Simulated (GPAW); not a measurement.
# A resonance of the Ni K edge of AlNi (Pm-3m) against bond length

The cell was scaled uniformly, with the atoms at fixed fractional places, and the Ni K spectrum of atom 1 (8 Al at 2.50 Å and 6 Ni at 2.88 Å (cube and octahedron, as in bcc, site symmetry m-3m) at V × 1) was computed each time (GPAW, PBE, excited-electron core hole (neutral cell), 16-atom cell with 5.8 Å between holes, 6×6×6 k points, dipole transitions, Gaussian full width 1.44 eV up to 4 eV, rising linearly to 3.5 eV at 25 eV). One of the maxima over 12 eV that can be followed through the series is drawn at random; its energy counts from each run's own zero, the lowest empty level, and is refined by a parabola through three grid points.

| volume | nearest distance R (Å) | maximum (eV) |
| --- | --- | --- |
| V × 0.94 | 2.444 | 27.50 |
| V × 0.97 | 2.470 | 26.87 |
| V × 1 | 2.495 | ? |
| V × 1.03 | 2.520 | 25.70 |
| V × 1.06 | 2.544 | 25.12 |

The database entry behind the starting cell differs from later determinations by our own check (about 0.2 % short), so it need not match the best structure at ambient conditions.

Question: A scattering resonance should follow E = a + b/R². Fit this to the given rows and predict the maximum at V × 1.

With x = 1/R²: 0.16742, 0.16391, 0.15747 and 0.15451 Å⁻², mean 0.16083; the mean of E is 26.298 eV. Σ(x − x̄)(E − Ē) = 0.01914 and Σ(x − x̄)² = 0.0001041, so b = 183.8 eV Å² and a = 26.298 − 183.8 × 0.16083 = -3.25 eV. The line passes the given rows within 0.02 eV. At R = 2.495 Å, x = 0.16064 and E = 26.26 eV. The run gives 26.27 eV: the interpolation misses by -0.01 eV, against a total move of 2.38 eV over the series. The offset a shouldn't be read as the rule's energy origin: the zero itself moves with volume. Over so small a range of R any smooth trend fits this form. The hole lies in one spin channel, while the script sums the empty states of both and takes the lower zero; where the two channels are split, this blurs and shifts the curve. Quadrupole 1s→3d transitions, which feed the pre-edge, are not in the dipole spectrum.

Wall times in the study that this comes from, which may hold more runs than are used here (GPAW, PBE, spin-polarised, AlNi, cutoff 430 eV), all on 4 MPI ranks of Arm Neoverse V2, shared host:

| run | atoms | k-mesh | spectrum's k-mesh | empty bands | core hole | wall time |
| --- | --- | --- | --- | --- | --- | --- |
| SCF | 2 | 9×9×9 | – | – | – | 5.1 s |
| core-level spectrum | 16 | 4×4×4 | 6×6×6 | 157 | XCH | 6.9 min |
| core-level spectrum | 16 | 4×4×4 | 6×6×6 | 150 | XCH | 6.4 min |
| core-level spectrum | 16 | 4×4×4 | 6×6×6 | 153 | XCH | 6.5 min |
| core-level spectrum | 16 | 4×4×4 | 6×6×6 | 160 | XCH | 7.2 min |
| core-level spectrum | 16 | 4×4×4 | 6×6×6 | 163 | XCH | 7.9 min |

[Hosts, paths, dates, database ids (printed as entryN), source tags and the programs' standing remarks are cut or masked in the printed files.]

[Lists of maxima count a maximum above −3 eV only where it reaches 4 % of the highest in the window and stands out from its surroundings by 2 % of it (1.5 % where it reaches 55 %); shoulders and weaker maxima are passed over, and of the rest the first, up to two pre-edge ones and the few strongest are named.]
